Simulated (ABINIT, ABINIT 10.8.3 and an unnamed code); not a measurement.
**AgCl (Fm-3m): one GW calculation in two programs**

Aim: repeat a many-body step on AgCl (Fm-3m) in a second program.

Method: PBE and many-body steps on it, plane waves, in ABINIT 10.8.3 and the unnamed code.

In doubt: one-shot GW on d or f shells is unsure (step 5), so the values of those runs are not to be relied on.

### 1. The structure

It takes space group Fm-3m (No. 225, cubic). Conventional cell: a = 5.545 Å, b = 5.545 Å, c = 5.545 Å, α = 90.00°, β = 90.00°, γ = 90.00°. Nearest to Ag lie 6 Cl at 2.77 Å. Nearest to Cl lie 6 Ag at 2.77 Å. Farther neighbours and most contacts between anions are not listed.

The cell and positions are those that the Materials Project relaxed with its own functionals (PBE, PBE+U or r2SCAN), kept fixed.

### 2. Empty states on the mesh, 6×6×6 mesh, 403 bands

This step: ABINIT 10.8.3; DFT, PBE, plane waves, norm-conserving pseudopotentials.

The sums over transitions need many empty states on a uniform mesh; this step solves for them.

The input, run.abi:

```
acell 3*1.0 Angstrom
rprim 
  0.000000000000 2.772662996800 2.772662996800
  2.772662996800 0.000000000000 2.772662996800
  2.772662996800 2.772662996800 0.000000000000
ntypat 2
znucl 47 17
natom 2
typat 1 2
xred 
  0.000000000000 0.000000000000 0.000000000000
  0.500000000000 0.500000000000 0.500000000000
pp_dirpath "pseudos"
pseudos "Ag.upf, Cl.upf"
ecut 37
ngkpt 6 6 6
nshiftk 1
shiftk 0 0 0
kptopt 1
chksymbreak 0
irdden 1
istwfk *1
nband 403
prtvol 0
optdriver 6
gwr_task "HDIAGO"
paral_kgb 0
occopt 1
indata_prefix "in"
outdata_prefix "out"
tmpdata_prefix "tmp"
```

Started as:

```
$ OMP_NUM_THREADS=1 mpirun -n 8 abinit run.abi > log
```

Numbers of over 12 decimals in the logs are rounded to 6 here.

The log of the run:

```text
.Version 10.8.3 of ABINIT. v10.8.2 released Aug 2026.

 Symmetries : space group Fm -3 m (#225); Bravais cF (face-center cubic)
[... echo of the input left out ...]
== DATASET  1 ==================================================================
-   mpi_nproc: 8, omp_nthreads: 1 (-1 if OMP is not activated)

--- !DatasetInfo
iteration_state: {dtset: 1, }
dimensions: {natom: 2, nkpt: 16, mband: 403, nsppol: 1, nspinor: 1, nspden: 1, mpw: 3119, }
cutoff_energies: {ecut:  37.0, pawecutdg:  -1.0, }
[...]
Indirect band gap semiconductor
 Fundamental gap:     0.913 (eV)
   VBM:     4.678 (eV) at k: [ 5.0000E-01,  0.0000E+00,  0.0000E+00]
   CBM:     5.591 (eV) at k: [ 0.0000E+00,  0.0000E+00,  0.0000E+00]
 Direct gap:         3.230 (eV) at k: [ 0.0000E+00,  0.0000E+00,  0.0000E+00]

== END DATASET(S) ==============================================================
================================================================================

 -outvars: echo values of variables after computation  --------
           etotal      0.0000000000E+00
            nband         403
             nkpt          16
          spgroup         225
 [... the other variables as echoed above ...]

 Calculation completed.
```

Hardware: 8 MPI ranks of Arm Neoverse V2, shared host.

This step gave:

```yaml
gap: 0.9128 eV
k_of_the_valence_top: 0.5, 0, 0
k_of_the_conduction_bottom: 0, 0, 0
least_direct_gap: 3.230 eV
k_points_computed: 16
lowest_point_of_the_top_converged_band_above_the_valence_top: 238.2175 eV
```

On this mesh the gap is 0.913 eV.

The density comes from a self-consistent run that is not shown.

### 3. Screening, 6×6×6 mesh, 169 bands, screening to 212.2 eV

The RPA dielectric matrix is built and inverted for each q.

This step: RPA screening on PBE, plane waves, norm-conserving pseudopotentials.

Changes to run.abi since step 2:

```diff
@@ -20,10 +20,11 @@
 chksymbreak 0
-irdden 1
 istwfk *1
-nband 403
-prtvol 0
-optdriver 6
-gwr_task "HDIAGO"
-paral_kgb 0
 occopt 1
+irdwfk 1
+optdriver 3
+nband 169
+ecuteps 7.8
+inclvkb 2
+awtr 1
+symchi 1
 indata_prefix "in"
```

The log of the run:

```text
.Version 10.8.3 of ABINIT. v10.8.2 released Aug 2026.

 Symmetries : space group Fm -3 m (#225); Bravais cF (face-center cubic)
[... echo of the input left out ...]
== DATASET  1 ==================================================================
-   mpi_nproc: 8, omp_nthreads: 1 (-1 if OMP is not activated)

--- !DatasetInfo
iteration_state: {dtset: 1, }
dimensions: {natom: 2, nkpt: 16, mband: 169, nsppol: 1, nspinor: 1, nspden: 1, mpw: 3119, }
cutoff_energies: {ecut:  37.0, pawecutdg:  -1.0, }
electrons: {nelect:   2.60000000E+01, charge:   0.00000000E+00, occopt:   1.00000000E+00, tsmear:   1.00000000E-02, }

 SCREENING: Calculation of the susceptibility and dielectric matrices

 Based on a program developped by R.W. Godby, V. Olevano, G. Onida, and L. Reining.
 Incorporated in ABINIT by V. Olevano, G.-M. Rignanese, and M. Torrent.
.Using double precision arithmetic ; gwpc =  8

[... cell and pseudopotentials left out ...]
--------------------------------------------------------------------------------

 ==== K-mesh for the wavefunctions ====
 Number of points in the irreducible wedge :    16
[... list of points left out ...]
 Together with 48 symmetry operations and time-reversal symmetry
 yields   216 points in the full Brillouin Zone.

 ==== Q-mesh for the screening function ====
 Number of points in the irreducible wedge :    16
[... list of points left out ...]
 Together with 48 symmetry operations and time-reversal symmetry
 yields   216 points in the full Brillouin Zone.

 setmesh: FFT mesh size selected  =    30x   30x   30
          total number of points  =        27000

 vcoul_init : cutoff-mode = AUXILIARY_FUNCTION
 q-points for optical limit:   1
     1)      0.000010    0.000020    0.000030

- screening: taking advantage of time-reversal symmetry
- Maximum band index for partially occupied states nbvw = 13
- Remaining bands to be divided among processors   nbcw = 156
- Number of bands treated by each node ~19

 Number of electrons calculated from density =   26.0000; Expected =   26.0000
 average of density, n =  0.090376
 r_s =    1.3824
 omega_plasma =   28.9990 [eV]

 calculating chi0 at frequencies [eV] :
  1    0.000000E+00    0.000000E+00
  2    0.000000E+00    2.899902E+01

--------------------------------------------------------------------------------
  q-point number  1        q = ( 0.000000, 0.000000, 0.000000) [r.l.u.]
--------------------------------------------------------------------------------
[... chi0 elements left out ...]
 For q-point:  0.000010 0.000020 0.000030
  dielectric constant =   4.9448
  dielectric constant without local fields =   5.4104

  Average fulfillment of the sum rule on Im[epsilon] for q-point    1 :     78.30  [%]
[... wings left out ...]
  q-point number  2        q = ( 0.166667, 0.000000, 0.000000) [r.l.u.]
--------------------------------------------------------------------------------
[... chi0 elements left out ...]
  Average fulfillment of the sum rule on Im[epsilon] for q-point    2 :     89.56  [%]

 [... 14 further q-points ...]
```

Hardware: 8 MPI ranks.

Numbers from this step:

```
ε∞ with local fields, on this mesh, along the program's q direction : 4.945
the same without local fields                                       : 5.410
plasma frequency                                                    : 29.00 eV
plane waves in the screening matrix                                 : 307
```

Local fields lower ε∞ by 9 %.

### 4. ABINIT, norm-conserving, Godby-Needs plasmon pole

The self-energy is evaluated for the states that the input lists, and the levels follow from it, in one-shot runs by the linearised quasiparticle equation.

This step: G0W0 on PBE, plane waves, norm-conserving pseudopotentials.

Changes to run.abi since step 3:

```diff
@@ -23,8 +23,17 @@
 irdwfk 1
-optdriver 3
+optdriver 4
 nband 169
+gwcalctyp 0
+ecutsigx 37
+symsigma 1
+nkptgw 2
+kptgw 
+  0.5000000000 0.0000000000 0.0000000000
+  0.0000000000 0.0000000000 0.0000000000
+bdgw 
+  12 15
+  11 17
 ecuteps 7.8
-inclvkb 2
-awtr 1
-symchi 1
+irdscr 1
+ppmodel 1
 indata_prefix "in"
```

The log of the run:

```text
.Version 10.8.3 of ABINIT. v10.8.2 released Aug 2026.

 Symmetries : space group Fm -3 m (#225); Bravais cF (face-center cubic)
[... echo of the input left out ...]
== DATASET  1 ==================================================================
-   mpi_nproc: 8, omp_nthreads: 1 (-1 if OMP is not activated)

--- !DatasetInfo
iteration_state: {dtset: 1, }
dimensions: {natom: 2, nkpt: 16, mband: 169, nsppol: 1, nspinor: 1, nspden: 1, mpw: 3119, }
cutoff_energies: {ecut:  37.0, pawecutdg:  -1.0, }
electrons: {nelect:   2.60000000E+01, charge:   0.00000000E+00, occopt:   1.00000000E+00, tsmear:   1.00000000E-02, }

 SIGMA: Calculation of the GW corrections

 Based on a program developped by R.W. Godby, V. Olevano, G. Onida, and L. Reining.
 Incorporated in ABINIT by V. Olevano, G.-M. Rignanese, and M. Torrent.
.Using double precision arithmetic ; gwpc =  8

[... cell and pseudopotentials left out ...]
--------------------------------------------------------------------------------

 ==== K-mesh for the wavefunctions ====
 Number of points in the irreducible wedge :    16
[... list of points left out ...]
 Together with 48 symmetry operations and time-reversal symmetry
 yields   216 points in the full Brillouin Zone.

 ==== Q-mesh for screening function ====
 Number of points in the irreducible wedge :    16
[... list of points left out ...]
 Together with 48 symmetry operations and time-reversal symmetry
 yields   216 points in the full Brillouin Zone.

 vcoul_init : cutoff-mode = AUXILIARY_FUNCTION
 q-points for optical limit:   1
     1)      0.000010    0.000020    0.000030
 setmesh: FFT mesh size selected  =    45x   45x   45
          total number of points  =        91125

 Number of electrons calculated from density =   26.0000; Expected =   26.0000
 average of density, n =  0.090376
 r_s =    1.3824
 omega_plasma =   28.9990 [eV]

 === KS Band Gaps ===
  >>>> For spin  1
   Minimum direct gap =   3.2296 [eV], located at k-point      :   0.0000  0.0000  0.0000
   Fundamental gap    =   0.9128 [eV], Top of valence bands at :   0.5000  0.0000  0.0000
                                       Bottom of conduction at :   0.0000  0.0000  0.0000
 SIGMA fundamental parameters:
 PLASMON POLE MODEL  1
 number of plane-waves for SigmaX                 3119
 number of plane-waves for SigmaC and W            307
 number of plane-waves for wavefunctions          3119
 number of bands                                   169
 number of independent spin polarizations            1
 number of spinorial components                      1
 number of k-points in IBZ                          16
 number of q-points in IBZ                          16
 number of symmetry operations                      48
 number of k-points in BZ                          216
 number of q-points in BZ                          216
 number of frequencies for dSigma/dE                 9
 frequency step for dSigma/dE [eV]                0.25
 number of omega for Sigma on real axis              0
 max omega for Sigma on real axis  [eV]           0.00
 zcut for avoiding poles [eV]                     0.10

 EPSILON^-1 parameters (SCR file):
 dimension of the eps^-1 matrix on file            307
 dimension of the eps^-1 matrix used               307
 number of plane-waves for wavefunctions          3119
 number of bands                                   169
 number of q-points in IBZ                          16
 number of frequencies                               2
 number of real frequencies                          1
 number of imag frequencies                          1

 matrix elements of self-energy operator (all in [eV])

 Perturbative Calculation

--- !SelfEnergy_ee
iteration_state: {dtset: 1, }
kpoint     : [   0.500,    0.000,    0.000, ]
spin       : 1
KS_gap     :    4.239
QP_gap     :    5.415
Delta_QP_KS:    1.176
data: !SigmaeeData |
     Band     E0 <VxcDFT>   SigX SigC(E0)      Z dSigC/dE  Sig(E)    E-E0       E
       12   4.678 -21.526 -26.477   3.630   0.796  -0.256 -22.577  -1.051   3.627
       13   4.678 -21.526 -26.477   3.630   0.796  -0.256 -22.577  -1.051   3.627
       14   8.917  -9.101  -4.939  -4.012   0.837  -0.194  -8.976   0.125   9.042
       15  11.220 -13.714  -7.722  -5.196   0.802  -0.247 -13.076   0.638  11.858

--- !SelfEnergy_ee
iteration_state: {dtset: 1, }
kpoint     : [   0.000,    0.000,    0.000, ]
spin       : 1
KS_gap     :    3.230
QP_gap     :    4.747
Delta_QP_KS:    1.517
data: !SigmaeeData |
     Band     E0 <VxcDFT>   SigX SigC(E0)      Z dSigC/dE  Sig(E)    E-E0       E
       11   2.361 -14.531 -18.773   2.592   0.790  -0.266 -15.834  -1.303   1.058
       12   2.361 -14.531 -18.773   2.592   0.790  -0.266 -15.834  -1.303   1.058
       13   2.361 -14.531 -18.773   2.592   0.790  -0.266 -15.834  -1.303   1.058
       14   5.591 -10.859  -6.734  -3.868   0.831  -0.204 -10.645   0.214   5.805
       15  15.379 -12.293  -6.949  -4.561   0.821  -0.218 -11.650   0.643  16.021
       16  15.379 -12.293  -6.949  -4.561   0.821  -0.218 -11.650   0.643  16.021
       17  15.379 -12.293  -6.949  -4.561   0.821  -0.218 -11.650   0.643  16.021

== END DATASET(S) ==============================================================
================================================================================

 -outvars: echo values of variables after computation  --------
           etotal      0.0000000000E+00
            nband         169
             nkpt          16
          spgroup         225
 [... the other variables as echoed above ...]

 Calculation completed.
```

This step gave:

| Property | Result |
| --- | --- |
| G0W0 gap on the points computed | 2.178 eV |
| starting gap on the mesh | 0.9128 eV |
| k of the valence top | 0.5, 0, 0 |
| k of the conduction bottom | 0, 0, 0 |
| Z at the valence top | 0.796 |
| Z at the conduction bottom | 0.831 |
| least direct G0W0 gap on the computed points | 4.747 eV |

The gap on the mesh goes from 0.91 eV to 2.18 eV, a correction of +1.27 eV.

### 5. The unnamed code, norm-conserving, Godby-Needs plasmon pole

This step: unnamed code; G0W0 on PBE, plane waves, norm-conserving pseudopotentials.

G0W0 replaces the xc potential by the self-energy, built once from these orbitals. Only a window of levels is corrected, while the sums run over the empty bands that the input names.

The input, input.yaml:

```yaml
crystal:
  lattice:
    - [0.0, 2.7726629968, 2.7726629968]
    - [2.7726629968, 0.0, 2.7726629968]
    - [2.7726629968, 2.7726629968, 0.0]
  atoms:
    - { symbol: Ag, position: [0.0, 0.0, 0.0] }
    - { symbol: Cl, position: [0.5, 0.5, 0.5] }
kpoints:
  mp_grid: { grid: [6, 6, 6] }
hamiltonian:
  xc: pbe
  pseudopotentials: { kind: nc, accuracy: standard }
scf:
  occupations: { method: fixed }
gw:
  n_empty_bands: 156
  ecut_chi: 212.25
  qp_bands: [v2, c2]
  qp_kpoints: [[0.5, 0.0, 0.0], [0.0, 0.0, 0.0]]
  screening: { model: godby_needs }
  pair_densities: pseudo
  plasmon_pole_fit_frequency: 28.999
basis:
  ecutwfc: 1006.82
```

Started as:

```
$ dft run input.yaml --threads 8 --pin off --max-ram 14745MiB --backend cpu --events-out ev --progress --plain --runs-dir out
```

The log of the run:

```text
Warning: basis.ecutwfc = 1006.82 eV is below the records' recommended 1115.666836 eV, and the density's cutoff is lower with it unless basis.ecutrho_ratio is high enough to keep the records' density cutoff: compare with a run at a higher cutoff
Engine: dft, aarch64-unknown-linux-gnu
Pseudopotentials: kind: nc
Pseudopotential: Ag, nc, valence charge 19, recommended cutoff 1115.666836 eV (normal), Ag.nc.paw (PseudoDojo's, or run here from an input of PseudoDojo's; its table is named by hamiltonian.pseudopotentials.accuracy)
Pseudopotential: Cl, nc, valence charge 7, recommended cutoff 789.130201 eV (normal), Cl.nc.paw (PseudoDojo's, or run here from an input of PseudoDojo's; its table is named by hamiltonian.pseudopotentials.accuracy)
Functional definition: PBE
  parameter kappa = 0.804
  parameter beta = 0.066725
  exchange = pbe_x(kappa = kappa, mu = beta*pi^2/3)
  correlation = pbe_c(beta = beta)
Crystal: 2 atoms, lattice volume = 42.631 Å³
Basis set: ecut = 1006.82 eV, 3119 PW (Γ)
Bands: 17, of which v1, the nominal top of the filled ones, is band 13 counted from 1 (12 counted from 0)
Symmetry: 48 space group operations
Space group: Fm-3m (ITA 225), of the structure as read, at distance tolerance 3.5e-5 Å
k-points: 16 of 216
Non-local potential: Ag, projectors of the file, l = 0: 2, l = 1: 2, l = 2: 2
Non-local potential: Cl, projectors of the file, l = 0: 2, l = 1: 2, l = 2: 2
Initial density: superposition of atomic densities (chi_scale 0.1, normalization cell, long waves kept (reshape's long-wave potential 0.00 eV rms))
Initial wavefunctions: pseudopotential atomic-orbital guess
Functional: x = pbe(κ = 0.804, μ = 0.219515), c = pbe(β = 0.066725)
SCF iter   1: F=—  HF=-4666.024347 eV  |F-HF|=—  |Δ(HF+E_count)|=         —  Δρ=6.73e-2  dr2=2.13e0  ethr=3.10e-3  ⟨swp⟩=5.2  Hψ=1231  notcnv=0  defer=23
preconditioner: auto → none  [insulator: Δε(μ)=1.086 eV  Ē_g=11.567 eV  n_scr=14 (ndim 8)  ℏωp=24.1 eV  f_vac=0.011  ε∞_Penn≈5.4]
SCF iter   2: F=—  HF=-4665.476923 eV  |F-HF|=—  |Δ(HF+E_count)|=   5.47e-1  Δρ=3.51e-2  dr2=4.64e-1  ethr=3.10e-3  ⟨swp⟩=3.7  Hψ=721  notcnv=0  defer=11
SCF iter   3: F=—  HF=-4665.339139 eV  |F-HF|=—  |Δ(HF+E_count)|=   1.38e-1  Δρ=5.49e-3  dr2=6.06e-3  ethr=1.79e-3  ⟨swp⟩=3.2  Hψ=572  notcnv=0  defer=30
SCF iter   4: F=—  HF=-4665.339478 eV  |F-HF|=—  |Δ(HF+E_count)|=   3.39e-4  Δρ=2.40e-3  dr2=2.00e-3  ethr=2.33e-5  ⟨swp⟩=2.1  Hψ=480  notcnv=0  defer=30
SCF iter   5: F=—  HF=-4665.338893 eV  |F-HF|=—  |Δ(HF+E_count)|=   5.85e-4  Δρ=6.70e-4  dr2=2.12e-4  ethr=7.69e-6  ⟨swp⟩=2.4  Hψ=491  notcnv=0  defer=30
SCF iter   6: F=—  HF=-4665.338827 eV  |F-HF|=—  |Δ(HF+E_count)|=   6.60e-5  Δρ=1.20e-4  dr2=5.28e-6  ethr=8.14e-7  ⟨swp⟩=2.1  Hψ=415  notcnv=0  defer=30
SCF iter   7: F=-4665.338827 eV  HF=-4665.338827 eV  |F-HF|=6.21e-9  |Δ(HF+E_count)|=   2.91e-7  Δρ=1.01e-5  dr2=4.00e-8  ethr=3.85e-10  ⟨swp⟩=6.0  Hψ=1575  notcnv=0
SCF 1 converged in 7 iterations: F = -4665.338827 eV  dr2 = 4.00e-8
NSCF: frozen V_eff on 16 k-points
G₀W₀ screening: q 1/16
[... further progress lines ...]
NSCF: frozen V_eff on 1 k-points
NSCF: frozen V_eff on 1 k-points
SCF converged after 7 iterations
Free energy (F): -4665.338827 eV
Harris-Foulkes:  -4665.338827 eV  (|F-HF|=6.21e-9)
Internal energy: -4665.338827 eV  (E = F + TS)
E sigma→0 (E₀):  -4665.338827 eV
Fermi energy:    8.148242 eV
--- Per-component energies (eV) ---
  E_band       = -357.662177
  E_kinetic    = 1603.619702
  E_local      = -4077.550195  (includes V_loc(G=0)·N_el)
  E_nonlocal   = 5.273303
  E_hartree    = 1373.294161
  E_xc         = -752.975556
  E_vxc        = -635.585340  (∫ρ·V_xc dr)
  E_ewald      = -2817.000242
  E_smearing   = -0.000000  (= −TS)
  E_closure    = 0.000000  (closes the sum)
  Σ components = -4665.338827   (vs F -4665.338827, Δ=0.00e0)
--- Band table (eV; the first three rows and the last of 16) ---
  k-point 0: bands = [... 9 lower, 5.7467, 5.8315, 5.8315, 5.8315, 9.0610, 18.8487, 18.8487, 18.8487]
  k-point 1: bands = [... 9 lower, 5.7959, 6.0399, 6.8522, 6.8522, 10.1981, 16.9893, 18.1825, 18.1825]
  k-point 2: bands = [... 9 lower, 5.9769, 6.2562, 7.7639, 7.7639, 11.8430, 15.1636, 16.4797, 16.4797]
  k-point 15: bands = [... 9 lower, 6.1841, 6.1905, 6.2146, 6.8416, 11.7166, 15.9258, 16.3144, 17.0600]
--- G₀W₀: ω_p = 28.9990 eV, 216 q-points, 156 empty bands' worth ---
  eigenvalues of the whole cell's RPA ε∞ on this k-mesh (on a slab, of 1 + 4πα/V) = 4.9347, 4.9347, 4.9347; static W/v taken at q = 0 is 0.202648
  GN-PPA: 4877820/19339935 pairs with Re ω̃² < 0 across q-mesh
  bands read: the sum over 169 bands ends inside a degenerate multiplet in 2 slots, whose members it reads at an even weight; the widest, k=0: bands 169 to 170 (counted from 1) at 1/2 each
    ik  band        ε_KS         Σx   Σc(E_QP)       V_xc       Z   E_QP_lin       E_QP  E_QP is
     0    12      5.8315   -18.8011     2.9789   -14.5308  0.7883     4.5322     4.5401  root
     0    13      5.8315   -18.8011     2.9789   -14.5308  0.7883     4.5322     4.5401  root
     0    14      9.0610    -6.7342    -3.9261   -10.8592  0.8300     9.2600     9.2598  root
     0    15     18.8487    -6.9512    -4.7122   -12.2926  0.8190    19.4797    19.4779  root
     3    12      8.1482   -26.5119     3.9174   -21.5257  0.7919     7.0725     7.0795  root
     3    13      8.1482   -26.5119     3.9174   -21.5257  0.7919     7.0725     7.0795  root
     3    14     12.3871    -4.9397    -4.0460    -9.1010  0.8366    12.5025    12.5024  root
     3    15     14.6899    -7.7228    -5.3747   -13.7139  0.7884    15.3000    15.3063  root
```

Run time: 22 s. Hardware: 8 threads; peak memory 1.1 GiB.

In the SCF lines HF is the Harris–Foulkes energy and dr2 the Hartree energy of the density residual, in eV; the loop may stop once dr2 is under the threshold and the program's other checks hold. Hψ counts applications of the Hamiltonian.

Numbers from this step:

* G0W0 gap on the points computed: 2.180 eV
* starting gap on the mesh: 0.9127 eV
* Z at the valence top: 0.7919
* Z at the conduction bottom: 0.8300
* k of the valence top: 0, 0, -0.5
* k of the conduction bottom: 0, 0, 0
* gap by the linearised equation: 2.187 eV

Against G0W0 in ABINIT (6×6×6 mesh, 169 bands, screening to 212.2 eV, Godby-Needs plasmon pole), the gap moves by +0.002 eV.

[end of part 1 of 2]

[Paths, hosts, dates, memory and timing lines, banners, echoed tables and standing remarks are left out of the program output.]

[Logs are printed without paths, hosts, clocks, repeated set-up lines and the standing remarks that a program may print on its own settings, such as how far it seeks lower states.]

[Runs of the session that timed out or met a known fault of the program may be left out.]

[Hosts, paths, dates, database ids (printed as entryN), source tags and the programs' standing remarks are cut or masked in the printed files.]

[G0W0 gaps are taken among the corrected bands and points alone; a level outside them can change the order at an edge.]

[Where the unnamed code stands beside ABINIT at settings called matched, ABINIT's density can come from a denser mesh and the files from another edition; pairs whose starting gaps differed by over 0.03 eV were left out, so agreement reads better than it is.]
